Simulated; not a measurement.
**Optical response of a layer of SiO2 (model structure)**

Aim: how much light one layer of SiO2 (model structure) absorbs, and at which energies. The cell was made here by substitution or stacking, whether or not such a phase is known.

Main program and level: unnamed code; DFT, PBE, plane-wave PAW, default files, scalar-relativistic, independent-particle optical response without local fields.

## 1. Set-up

The cell holds 3 atoms: 1 Si and 2 O. Its edges and angles: a = 2.933 Å, b = 2.933 Å, c = 27.484 Å, α = 90.0°, β = 90.0°, γ = 60.0°. All Sn replaced by Si in a single layer of SnO2. Vacuum lies along c. The height across the vacuum is the one that the program set for its solve, not the one typed.

## 2. Relaxation

Spectra hang on bond lengths, so the cell is first brought to its minimum.

This step: DFT, PBE, plane-wave PAW, default files, scalar-relativistic, relaxation.

Contents of input.yaml:

```yaml
crystal:
  lattice:
    - [2.93344264, 0.0, 0.0]
    - [1.46672132, 2.54043585, 0.0]
    - [0.0, 0.0, 18.03074667]
  atoms:
    - { symbol: Si, position: [0.33333333, 0.33333333, 0.5] }
    - { symbol: O, position: [0.0, 0.0, 0.44892309] }
    - { symbol: O, position: [0.66666667, 0.66666667, 0.55107691] }
  periodic: [true, true, false]
kpoints:
  mp_grid: { grid: [10, 10, 1] }
scf:
  occupations: { method: fermi_dirac, width: 0.05 }
hamiltonian:
  xc: pbe
  pseudopotentials: { kind: paw }
output:
  forces: true
  stress: true
relax:
  f_tol: 0.02
  max_steps: 50
  cell: {}
```

Started as:

```sh
$ dft run input.yaml --threads 4 --pin off --max-ram 8192MiB --backend cpu --events-out ev --progress --plain --runs-dir out
```

Numbers of over 12 decimals in the logs are rounded to 6 here.

The program printed:

```text
Warning: crystal.periodic: the lattice vector that does not repeat stood 0.000° off the slab's normal, 18.031 Å along it as the deck builds it. The run solves the slab on a vector along the normal, 27.484 Å long, with every atom where it was (on the deck's vector they left 16.19 Å outside them, and the widest stretch free of ions among them is 0.92 Å). A fractional position that the run reports is one of the run's ce [...]
crystal.periodic: the lattice vector that does not repeat stood 0.000° off the slab's normal, 18.031 Å along it as the deck builds it. The run solves the slab on a vector along the normal, 27.484 Å long, with every atom where it was (on the deck's vector they left 16.19 Å outside them, and the widest stretch free of ions among them is 0.92 Å). A fractional position that the run reports is one of the run's cell, which [...]
Engine: dft, x86_64-unknown-linux-gnu
Pseudopotentials: kind: paw
Pseudopotential: Si, paw, valence charge 4, recommended cutoff 420 eV (normal), Si.paw
Pseudopotential: O, paw, valence charge 6, recommended cutoff 420 eV (normal), O.paw
Functional definition: PBE
  parameter kappa = 0.804
  parameter beta = 0.066725
  exchange = pbe_x(kappa = kappa, mu = beta*pi^2/3)
  correlation = pbe_c(beta = beta)
Crystal: 3 atoms, lattice volume = 204.816 Å³
Basis set: ecut = 420 eV, 3943 PW (Γ), exchange–correlation on 40×40×384 points (8 copies of the dense FFT grid, shifted against one another)
Bands: 12, of which v1, the nominal top of the filled ones, is band 8 counted from 1 (7 counted from 0)
Symmetry: 12 space group operations
Space group: P-3m1 (ITA 164), of the structure as read, at distance tolerance 5.9e-5 Å
k-points: 14 of 100
Non-local potential: Si, projectors of the file, l = 0: 2, l = 1: 2, l = 2: 2
Non-local potential: O, projectors of the file, l = 0: 2, l = 1: 2, l = 2: 1
PAW form: soft (Blöchl's): semilocal exchange-correlation on the pseudo side does not see the compensation charge
PAW one-centre angular grid: Si, 110 points (default); XC on 64 Gauss nodes
PAW one-centre angular grid: O, 110 points (default); XC on 64 Gauss nodes
Initial density: superposition of atomic densities (neutral atoms: chi_scale 0, normalization atom), corrected by the library's trained network
Initial wavefunctions: pseudopotential atomic-orbital guess
Functional: x = pbe(κ = 0.804, μ = 0.219515), c = pbe(β = 0.066725)
SCF iter   1: F=—  HF=-1772.386972 eV  |F-HF|=—  |Δ(HF+E_count)|=         —  Δρ=1.40e-3  dr2=3.54e-3  ethr=1.77e-3  ⟨swp⟩=12.4  Hψ=1850  notcnv=0
preconditioner: auto → none  [insulator: Δε(μ)=3.849 eV  Ē_g=15.576 eV  σ=0.050 eV  W_gap=1.00  n_scr=14 (ndim 8)  ℏωp=10.4 eV  f_vac=0.816  D(μ)=0.00/eV (n_scr^D=0)  ε∞_Penn≈1.4]
SCF iter   2: F=—  HF=-1772.386881 eV  |F-HF|=—  |Δ(HF+E_count)|=   9.12e-5  Δρ=7.60e-4  dr2=5.83e-4  ethr=2.21e-5  ⟨swp⟩=4.1  Hψ=609  notcnv=0
SCF iter   3: F=—  HF=-1772.387030 eV  |F-HF|=—  |Δ(HF+E_count)|=   1.49e-4  Δρ=3.09e-4  dr2=9.92e-5  ethr=3.65e-6  ⟨swp⟩=2.8  Hψ=358  notcnv=0
SCF iter   4: F=—  HF=-1772.387354 eV  |F-HF|=—  |Δ(HF+E_count)|=   3.24e-4  Δρ=1.09e-4  dr2=1.46e-5  ethr=6.20e-7  ⟨swp⟩=3.4  Hψ=381  notcnv=0
SCF iter   5: F=—  HF=-1772.387417 eV  |F-HF|=—  |Δ(HF+E_count)|=   6.34e-5  Δρ=2.11e-5  dr2=5.01e-7  ethr=9.11e-8  ⟨swp⟩=3.9  Hψ=425  notcnv=0
SCF iter   6: F=-1772.387420 eV  HF=-1772.387420 eV  |F-HF|=5.45e-8  |Δ(HF+E_count)|=   3.21e-6  Δρ=2.87e-6  dr2=6.76e-9  ethr=6.25e-10  ⟨swp⟩=7.9  Hψ=926  notcnv=0
SCF 1 converged in 6 iterations: F = -1772.387420 eV  dr2 = 6.76e-9
  greatest PAW one-centre occupation: 0.863 electrons in one spin orbital (limit 2), on the O atom at site 2 (counted from 0), in its partial waves of l = 0
relax step   1: F+E_penalty+E_count = -1772.38742047 eV  Δ(F+E_penalty+E_count) = +0.000e0 eV  max|allowed force component| = 1.293e0 eV/Å  Δτ_max = 0.0000 Å  P = -18.058 N/m  Ω = 204.816 Å³  fix = [c, alpha, beta]  reactions: c +0.000 N/m  (6 SCF iters, dr2 threshold 1.00e-7 eV, accepted)
Crystal: 3 atoms, lattice volume = 187.087 Å³
Basis set: ecut = 420 eV, 3679 PW (Γ), exchange–correlation on 40×40×384 points (8 copies of the dense FFT grid, shifted against one another)
Initial density: handed on by an earlier stage of this run
Initial wavefunctions: those handed on with the density
iter 1 solved again at ethr=3.15e-4 eV; its pass at ethr=3.10e-3 eV (dr2=5.04e-2 eV) is discarded
SCF iter   1: F=—  HF=-1772.909811 eV  |F-HF|=—  |Δ(HF+E_count)|=         —  Δρ=5.70e-3  dr2=5.07e-2  ethr=3.15e-4  ⟨swp⟩=3.1  Hψ=1883  notcnv=0
preconditioner: auto → none  [insulator: Δε(μ)=5.284 eV  Ē_g=16.685 eV  σ=0.050 eV  W_gap=1.00  n_scr=14 (ndim 8)  ℏωp=10.9 eV  f_vac=0.809  D(μ)=0.00/eV (n_scr^D=0)  ε∞_Penn≈1.4]
SCF iter   2: F=—  HF=-1772.900069 eV  |F-HF|=—  |Δ(HF+E_count)|=   9.74e-3  Δρ=3.29e-3  dr2=1.06e-2  ethr=3.15e-4  ⟨swp⟩=3.3  Hψ=390  notcnv=0
SCF iter   3: F=—  HF=-1772.897446 eV  |F-HF|=—  |Δ(HF+E_count)|=   2.62e-3  Δρ=1.22e-3  dr2=1.38e-3  ethr=6.61e-5  ⟨swp⟩=3.2  Hψ=391  notcnv=0
SCF iter   4: F=—  HF=-1772.897420 eV  |F-HF|=—  |Δ(HF+E_count)|=   2.67e-5  Δρ=2.13e-4  dr2=4.32e-5  ethr=8.60e-6  ⟨swp⟩=2.8  Hψ=332  notcnv=0
SCF iter   5: F=—  HF=-1772.897529 eV  |F-HF|=—  |Δ(HF+E_count)|=   1.10e-4  Δρ=3.90e-5  dr2=1.55e-6  ethr=2.70e-7  ⟨swp⟩=2.9  Hψ=350  notcnv=0
SCF iter   6: F=-1772.897530 eV  HF=-1772.897530 eV  |F-HF|=4.82e-9  |Δ(HF+E_count)|=   8.88e-7  Δρ=7.28e-6  dr2=4.28e-8  ethr=1.87e-9  ⟨swp⟩=8.1  Hψ=930  notcnv=0
SCF 2 converged in 6 iterations: F = -1772.897530 eV  dr2 = 4.28e-8
  greatest PAW one-centre occupation: 0.865 electrons in one spin orbital (limit 2), on the O atom at site 2 (counted from 0), in its partial waves of l = 0
relax step   2: F+E_penalty+E_count = -1772.89753014 eV  Δ(F+E_penalty+E_count) = -5.101e-1 eV  max|allowed force component| = 1.532e0 eV/Å  Δτ_max = 0.0356 Å  P = -11.013 N/m  Ω = 187.087 Å³  energy of the carried Pulay correction = +1.322e-2 eV  fix = [c, alpha, beta]  reactions: c -0.000 N/m  (6 SCF iters, dr2 threshold 3.00e-7 eV, accepted)
Crystal: 3 atoms, lattice volume = 168.492 Å³
Basis set: ecut = 420 eV, 3385 PW (Γ), exchange–correlation on 40×40×384 points (8 copies of the dense FFT grid, shifted against one another)
iter 1 solved again at ethr=2.54e-3 eV; its pass at ethr=3.10e-3 eV (dr2=4.07e-1 eV) is discarded
SCF iter   1: F=—  HF=-1773.196872 eV  |F-HF|=—  |Δ(HF+E_count)|=         —  Δρ=1.73e-2  dr2=4.08e-1  ethr=2.54e-3  ⟨swp⟩=1.1  Hψ=1924  notcnv=0
preconditioner: auto → none  [insulator: Δε(μ)=7.462 eV  Ē_g=18.940 eV  σ=0.050 eV  W_gap=1.00  n_scr=16 (ndim 8)  ℏωp=11.4 eV  f_vac=0.814  D(μ)=0.00/eV (n_scr^D=0)  ε∞_Penn≈1.4]
SCF iter   2: F=—  HF=-1773.046006 eV  |F-HF|=—  |Δ(HF+E_count)|=   1.51e-1  Δρ=4.49e-3  dr2=1.56e-2  ethr=2.54e-3  ⟨swp⟩=5.4  Hψ=605  notcnv=0
SCF iter   3: F=—  HF=-1773.043951 eV  |F-HF|=—  |Δ(HF+E_count)|=   2.05e-3  Δρ=1.83e-3  dr2=1.69e-3  ethr=9.76e-5  ⟨swp⟩=3.7  Hψ=505  notcnv=0
SCF iter   4: F=—  HF=-1773.044344 eV  |F-HF|=—  |Δ(HF+E_count)|=   3.93e-4  Δρ=6.99e-4  dr2=2.47e-4  ethr=1.06e-5  ⟨swp⟩=2.6  Hψ=302  notcnv=0
SCF iter   5: F=—  HF=-1773.044460 eV  |F-HF|=—  |Δ(HF+E_count)|=   1.16e-4  Δρ=6.44e-5  dr2=4.89e-6  ethr=1.54e-6  ⟨swp⟩=3.6  Hψ=394  notcnv=0
SCF iter   6: F=—  HF=-1773.044459 eV  |F-HF|=—  |Δ(HF+E_count)|=   5.40e-7  Δρ=3.06e-5  dr2=8.66e-7  ethr=1.87e-9  ⟨swp⟩=9.1  Hψ=1063  notcnv=0
SCF iter   7: F=-1773.044459 eV  HF=-1773.044459 eV  |F-HF|=7.93e-8  |Δ(HF+E_count)|=   2.26e-7  Δρ=1.05e-5  dr2=1.02e-7  ethr=1.87e-9  ⟨swp⟩=6.7  Hψ=778  notcnv=0
SCF 3 converged in 7 iterations: F = -1773.044459 eV  dr2 = 1.02e-7
  greatest PAW one-centre occupation: 0.867 electrons in one spin orbital (limit 2), on the O atom at site 2 (counted from 0), in its partial waves of l = 0
relax step   3: F+E_penalty+E_count = -1773.04445874 eV  Δ(F+E_penalty+E_count) = -1.469e-1 eV  max|allowed force component| = 1.678e0 eV/Å  Δτ_max = 0.0862 Å  P = +7.973 N/m  Ω = 168.492 Å³  energy of the carried Pulay correction = +2.843e-2 eV  fix = [c, alpha, beta]  reactions: c +0.000 N/m  (7 SCF iters, dr2 threshold 3.00e-7 eV, accepted)
[...]
relax step   4: F+E_penalty+E_count = -1773.15264277 eV  Δ(F+E_penalty+E_count) = -1.082e-1 eV  max|allowed force component| = 2.848e-1 eV/Å  Δτ_max = 0.0534 Å  P = -1.289 N/m  Ω = 174.724 Å³  energy of the carried Pulay correction = +2.317e-2 eV  fix = [c, alpha, beta]  reactions: c -0.000 N/m  (6 SCF iters, dr2 threshold 3.00e-7 eV, accepted)
[...]
relax step   5: F+E_penalty+E_count = -1773.15740806 eV  Δ(F+E_penalty+E_count) = -4.765e-3 eV  max|allowed force component| = 2.480e-2 eV/Å  Δτ_max = 0.0096 Å  P = +0.032 N/m  Ω = 173.739 Å³  energy of the carried Pulay correction = +2.399e-2 eV  fix = [c, alpha, beta]  reactions: c +0.000 N/m  (5 SCF iters, dr2 threshold 3.00e-7 eV, accepted)
[...]
relax step   6: F+E_penalty+E_count = -1773.15745729 eV  Δ(F+E_penalty+E_count) = -4.922e-5 eV  max|allowed force component| = 1.443e-3 eV/Å  Δτ_max = 0.0010 Å  P = +0.008 N/m  Ω = 173.707 Å³  energy of the carried Pulay correction = +2.401e-2 eV  fix = [c, alpha, beta]  reactions: c +0.000 N/m  (4 SCF iters, dr2 threshold 3.84e-8 eV, accepted)
[...]
relax step   7: F+E_penalty+E_count = -1773.14853747 eV  Δ(F+E_penalty+E_count) = +8.920e-3 eV  max|allowed force component| = 5.526e-3 eV/Å  Δτ_max = 0.0000 Å  P = -0.334 N/m  Ω = 173.707 Å³  fix = [c, alpha, beta]  reactions: c -0.000 N/m  stress off target by 3.34e-1 N/m on what of the cell is left free  SCF on the basis re-selected at this cell (its energy is not comparable with the rows above)  (7 SCF iters)
[...]
relax step   8: F+E_penalty+E_count = -1773.14904032 eV  Δ(F+E_penalty+E_count) = -5.028e-4 eV  max|allowed force component| = 1.904e-3 eV/Å  Δτ_max = 0.0007 Å  P = +0.012 N/m  Ω = 173.286 Å³  energy of the carried Pulay correction = +3.545e-4 eV  fix = [c, alpha, beta]  reactions: c +0.000 N/m  (4 SCF iters, dr2 threshold 1.99e-7 eV, accepted)
iter 1 solved again at ethr=4.39e-7 eV; its pass at ethr=3.10e-3 eV (dr2=7.03e-5 eV) is discarded
SCF iter   1: F=—  HF=-1773.148600 eV  |F-HF|=—  |Δ(HF+E_count)|=         —  Δρ=1.35e-5  dr2=8.68e-8  ethr=4.39e-7  ⟨swp⟩=5.8  Hψ=3038  notcnv=0
eigensolver tolerance schedule: the retry pair's looser diagonalisation over-reported the residual by 809.26 of it (diagonalisation noise at 0.13 of the residual, at the tolerance the schedule requests for it); recorded, not acted on — ethr = c·dr2/N_el stays at c = 1.0e-1
preconditioner: auto → none  [insulator: Δε(μ)=6.614 eV  Ē_g=17.796 eV  σ=0.050 eV  W_gap=1.00  n_scr=16 (ndim 8)  ℏωp=11.3 eV  f_vac=0.814  D(μ)=0.00/eV (n_scr^D=0)  ε∞_Penn≈1.4]
SCF iter   2: F=—  HF=-1773.148658 eV  |F-HF|=—  |Δ(HF+E_count)|=   5.86e-5  Δρ=6.96e-6  dr2=2.23e-8  ethr=5.42e-10  ⟨swp⟩=4.4  Hψ=489  notcnv=0
SCF iter   3: F=—  HF=-1773.148658 eV  |F-HF|=—  |Δ(HF+E_count)|=   9.77e-9  Δρ=1.31e-6  dr2=2.46e-9  ethr=1.39e-10  ⟨swp⟩=3.1  Hψ=360  notcnv=0
SCF iter   4: F=—  HF=-1773.148658 eV  |F-HF|=—  |Δ(HF+E_count)|=  7.98e-10  Δρ=3.53e-7  dr2=1.63e-10  ethr=1.54e-11  ⟨swp⟩=3.0  Hψ=353  notcnv=0
SCF iter   5: F=—  HF=-1773.148658 eV  |F-HF|=—  |Δ(HF+E_count)|=  1.55e-11  Δρ=1.63e-7  dr2=4.65e-11  ethr=1.00e-12  ⟨swp⟩=11.3  Hψ=1245  notcnv=0
SCF iter   6: F=-1773.148658 eV  HF=-1773.148658 eV  |F-HF|=9.09e-12  |Δ(HF+E_count)|=  1.18e-11  Δρ=6.29e-8  dr2=5.32e-12  ethr=1.00e-12  ⟨swp⟩=9.8  Hψ=1100  notcnv=0
SCF 9 converged in 6 iterations: F = -1773.148658 eV  dr2 = 5.32e-12
relax step   9: F+E_penalty+E_count = -1773.14865818 eV  Δ(F+E_penalty+E_count) = +3.821e-4 eV  max|allowed force component| = 1.839e-3 eV/Å  Δτ_max = 0.0000 Å  P = +0.004 N/m  Ω = 173.286 Å³  fix = [c, alpha, beta]  reactions: c +0.000 N/m  stress off target by 3.68e-3 N/m on what of the cell is left free  SCF on the basis re-selected at this cell (its energy is not comparable with the rows above)  (6 SCF iters)
basis re-selected at this cell: Δ(F+E_penalty+E_count) = +3.821e-4 eV, ΔP = -0.008 N/m vs the last step (what re-selecting the basis moved, of the pressure what is left beyond the Pulay correction that the steps carried, after the strain that the cell walked since its last selection, with what the two solves' SCF thresholds leave and, on support functions, any second-order correction that the steps lacked; it is no m [...]
SCF converged after 6 iterations
Free energy (F): -1773.148658 eV
Harris-Foulkes:  -1773.148658 eV  (|F-HF|=9.09e-12)
Internal energy: -1773.148658 eV  (E = F + TS)
E sigma→0 (E₀):  -1773.148658 eV
Fermi energy:    -5.601620 eV
--- Per-component energies (eV) ---
  E_band       = -254.069966
  E_kinetic    = 403.954128
  E_local      = -22044.432911  (includes V_loc(G=0)·N_el)
  E_nonlocal   = 117.822489
  E_hartree    = 10791.471212
  E_xc         = -205.699708
  E_vxc        = -239.304443  (∫ρ·V_xc dr)
  E_paw        = -829.782181  (= ΣΔE_a)
  E_vpaw       = -75.056820  (= ΣTr[D̂ρ^β])
  E_aug_tail   = 0.005046  (compensation charges beyond the density's cutoff)
  E_ewald      = 9993.513266
  E_smearing   = -0.000000  (= −TS)
  E_closure    = -0.000000  (closes the sum)
  Σ components = -1773.148658   (vs F -1773.148658, Δ=0.00e0)
--- Forces (eV/Å), atoms counted from 1 ---
  atom   1  Si    -0.00000000    -0.00000000     0.00000000
  atom   2  O      0.00000000     0.00000000     0.00183893
  atom   3  O     -0.00000000    -0.00000000    -0.00183893
  max |Σ_I F_I| component: 1.85e-17 eV/Å
--- 2D stress c σ (N/m, compression-positive) ---
        0.003684       0.000000       0.000000
        0.000000       0.003684       0.000000
        0.000000       0.000000       0.000000
  P = ½ c Tr σ = 0.0037 N/m
--- Relaxed structure (7 steps of the walk, 7 accepted, 2 SCFs on fresh bases) ---
  F+E_penalty+E_count = -1773.14865818 eV   max|allowed force component| = 1.839e-3 eV/Å   (the final SCF, on the basis selected at the relaxed cell)
  cell:  # Å, volume = 173.2862 Å³
    - [2.698225, 0.0, 0]
    - [1.349112, 2.336731, 0]
    - [0, 0, 27.483819]
  atoms:
    - { symbol: Si, position: [0.333333, 0.333333, 0.328025] }
    - { symbol: O, position: [0, 0, 0.294701] }
    - { symbol: O, position: [0.666667, 0.666667, 0.361348] }
```

Elapsed: 14 s, on 4 threads of Intel Xeon Platinum 8375C at 2.90GHz (Ice Lake), shared host; peak memory 0.43 GiB; 34 s of CPU time.

With the open boundary the program solves in a cell lengthened to 27.5 Å along the normal; volumes below are of that cell.

Relaxation path:

```csv
step,energy less that of the first step (eV),largest force component (eV/Å),volume (Å³)
1,0.0000,1.2931,204.82
2,-0.5101,1.5324,187.09
3,-0.6570,1.6783,168.49
4,-0.7652,0.2848,174.72
5,-0.7700,0.0248,173.74
6,-0.7700,0.0014,173.71
7*,-0.7611,0.0055,173.71
8,-0.7616,0.0019,173.29
9*,-0.7612,0.0018,173.29
```

Relaxation steps marked * repeat the geometry before them on a plane-wave basis chosen anew for their cell, so energy and pressure can jump there.

Forces are held to the 12 operations that the run works with; a distortion that breaks them can't arise in this run.

```csv
cell as run,before,after,change
a (Å),2.933,2.698,-8.0 %
b (Å),2.933,2.698,-8.0 %
```

The relaxed structure:

```cif
data_structure
_symmetry_space_group_name_H-M 'P 1'
_symmetry_Int_Tables_number 1
_cell_length_a 2.6982
_cell_length_b 2.6982
_cell_length_c 27.4838
_cell_angle_alpha 90.000
_cell_angle_beta 90.000
_cell_angle_gamma 60.000
_cell_volume 173.29
loop_
_atom_site_label
_atom_site_type_symbol
_atom_site_fract_x
_atom_site_fract_y
_atom_site_fract_z
_atom_site_occupancy
Si1 Si 0.33333 0.33333 0.32802 1
O2 O 0.00000 0.00000 0.29470 1
O3 O 0.66667 0.66667 0.36135 1
```

The relaxation ends with a largest force component of 0.0018 eV/Å.

[end of part 1 of 2]

[Logs are printed without paths, hosts, clocks, repeated set-up lines and the standing remarks that a program may print on its own settings, such as how far it seeks lower states.]

[Hosts, paths, dates, database ids (printed as entryN), source tags and the programs' standing remarks are cut or masked in the printed files.]
